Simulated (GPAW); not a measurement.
**Energy-loss spectra of LiF (Griceite) at finite momentum**

What would EELS show for LiF (Griceite) at finite q?

Method: DFT, PBE, plane-wave PAW (GPAW data sets), scalar-relativistic, RPA, finite momentum transfer, in GPAW 26.7.0.

Report form: the programs' logs are mostly left out.

## Step 1: Set-up

The structure is cubic, space group Fm-3m (No. 225). Conventional cell: a = 4.028 Å, b = 4.028 Å, c = 4.028 Å, α = 90.00°, β = 90.00°, γ = 90.00°. Nearest to F lie 6 Li at 2.01 Å. Nearest to Li lie 6 F at 2.01 Å. Farther neighbours and most contacts between anions are not listed.

## Step 2: Ground state

The self-consistent density comes first; it also tells whether there is a gap, which decides the occupations and the need for a Drude term.

This step: DFT, PBE, plane-wave PAW (GPAW data sets), scalar-relativistic, ground state (GPAW 26.7.0).

gs.py

```python
from ase import Atoms
from ase.dft.bandgap import bandgap
from gpaw import GPAW, PW, FermiDirac

atoms = Atoms(['F', 'Li'],
              cell=[[0.000000000000, 2.014000000000, 2.014000000000],
                    [2.014000000000, 0.000000000000, 2.014000000000],
                    [2.014000000000, 2.014000000000, 0.000000000000]],
              scaled_positions=[[0.500000000000, 0.500000000000, 0.500000000000],
                                [0.000000000000, 0.000000000000, 0.000000000000]],
              pbc=[True, True, True])
atoms.calc = GPAW(mode=PW(500), xc='PBE', kpts={'size': (10, 10, 10), 'gamma': True},
                  occupations=FermiDirac(0.05), maxiter=150, txt='gs.txt')
print('energy (eV)', atoms.get_potential_energy())
print('Fermi level (eV)', atoms.calc.get_fermi_level())
print('valence electrons', atoms.calc.get_number_of_electrons())
print('gap (eV)', bandgap(atoms.calc, output=None)[0])
print('direct gap (eV)', bandgap(atoms.calc, direct=True, output=None)[0])
atoms.calc.write('gs.gpw')
```

Started as:

```
$ OMP_NUM_THREADS=1 python gs.py
```

Elapsed: 4.4 s, on 1 thread of Arm Neoverse V1, shared host; peak memory 0.12 GiB.

This step gave:

```
energy                 : -9.421 eV
Fermi energy           : 2.919 eV
gap on the k-mesh      : 9.061 eV
direct gap on the mesh : 9.063 eV
electrons              : 8
```

There is a gap, 9.06 eV on this mesh (points off the mesh can give less).

## Step 3: Bands for the response

The response needs many more empty bands than the density does.

This step: DFT, PBE, plane-wave PAW (GPAW data sets), scalar-relativistic, bands at fixed density (GPAW 26.7.0).

nscf.py

```python
from ase.dft.bandgap import bandgap
from gpaw import GPAW, FermiDirac

calc = GPAW('gs.gpw').fixed_density(kpts={'size': (15, 15, 15), 'gamma': True}, nbands=22, convergence={'bands': 16},
                                    occupations=FermiDirac(0.001), txt='nscf.txt')
print('gap (eV)', bandgap(calc, output=None)[0])
print('direct gap (eV)', bandgap(calc, direct=True, output=None)[0])
print('top band over the Fermi level (eV)', min(calc.get_eigenvalues(kpt=k)[15] for k in range(len(calc.get_ibz_k_points()))) - calc.get_fermi_level())
calc.write('full.gpw', mode='all')
```

Started as:

```
$ OMP_NUM_THREADS=1 python nscf.py
```

Run time: 16 s. Hardware: 1 thread; peak memory 0.15 GiB.

## Step 4: Loss at finite momentum

At finite momentum transfer the loss function −Im 1/ε shows plasmons and single-particle transitions.

This step: DFT, PBE, plane-wave PAW (GPAW data sets), scalar-relativistic, RPA, finite momentum transfer (GPAW 26.7.0).

eels.py

```python
import numpy as np
from gpaw.response.df import DielectricFunction

df = DielectricFunction('full.gpw', frequencies={'type': 'nonlinear', 'domega0': 0.03, 'omega2': 8},
                        ecut=60,
                        eta=0.2,
                        nbands=16,
                        txt='df.txt')
for i, q_c in enumerate([[0.1333333333, 0.0000000000, 0.0000000000], [0.2666666667, 0.0000000000, 0.0000000000], [0.5333333333, 0.0000000000, 0.0000000000]]):
    df.get_eels_spectrum(xc='RPA', q_c=np.array(q_c), filename=f'eels_{i}.csv')
```

Started as:

```
$ OMP_NUM_THREADS=1 python eels.py
```

The job ended after 14 s (1 thread; peak memory 0.17 GiB).

This step gave:

* centre of weight of the strongest loss peak in the window: 23.69 eV

The loss function −Im 1/ε(q,E) has structure finer than the step of the table below, so its rows give means over 1 eV, whole bins alone (the curve runs from 0 to 29.9 eV). Peaks (eV: height): q = 0.36 Å⁻¹ 23.6: 2.56; q = 0.72 Å⁻¹ 23.6: 2.29; q = 1.44 Å⁻¹ 23.4: 1.38.

The momentum lies along (-0.58, 0.58, 0.58). Loss function −Im 1/ε(q,E) against energy loss; means over each step:

```
energy loss (eV)  q = 0.36 Å⁻¹  q = 0.72 Å⁻¹  q = 1.44 Å⁻¹
               1        4.3e-4        3.7e-4        2.1e-4
               2        8.9e-4        7.5e-4        4.4e-4
               3       0.00139       0.00116        6.7e-4
               4       0.00197       0.00164        9.4e-4
               5       0.00270       0.00222       0.00124
               6       0.00367       0.00296       0.00160
               7       0.00513       0.00400       0.00206
               8       0.00781       0.00566       0.00268
               9        0.0196       0.00935       0.00361
              10        0.0725        0.0329       0.00535
              11         0.138        0.0913        0.0121
              12         0.286         0.182        0.0511
              13         0.402         0.316         0.101
              14         0.418         0.376         0.153
              15         0.271         0.275         0.196
              16         0.184         0.231         0.209
              17         0.275         0.290         0.211
              18         0.327         0.283         0.236
              19         0.236         0.241         0.219
              20         0.295         0.268         0.214
              21         0.396         0.403         0.316
              22         0.410         0.453         0.378
              23          1.40          1.25         0.813
              24          2.01          1.77          1.06
              25          1.02         0.801         0.471
              26         0.742         0.553         0.296
              27         0.604         0.484         0.242
              28         0.538         0.451         0.242
              29         0.473         0.413         0.240
```

## Step 5: What came out

| Quantity | Value |
| --- | --- |
| centre of weight of the strongest loss peak in the window (loss at finite momentum, q = 0.36 per Å) | 23.7 eV |

**Reading.** At q = 0.36 Å⁻¹ the loss function has distinct maxima near 13.5 eV, 18.0 eV and 23.6 eV. Loss at finite momentum: the centre of weight of the main loss peak, taken over the points above half height, moves from 23.7 eV at q = 0.36 Å⁻¹ to 23.6 eV at 1.44 Å⁻¹. Heights and fine structure depend on the k-mesh and the broadening typed. The window ends at 30 eV, and stronger loss can lie above it. Excitons are missing, and the PBE gap sets the onset of loss too low as a rule.

[Machine, clock and banner lines and Python warnings are left out of the logs.]

[Logs are printed without paths, hosts, clocks, repeated set-up lines and the standing remarks that a program may print on its own settings, such as how far it seeks lower states.]

[Hosts, paths, dates, database ids (printed as entryN), source tags and the programs' standing remarks are cut or masked in the printed files.]
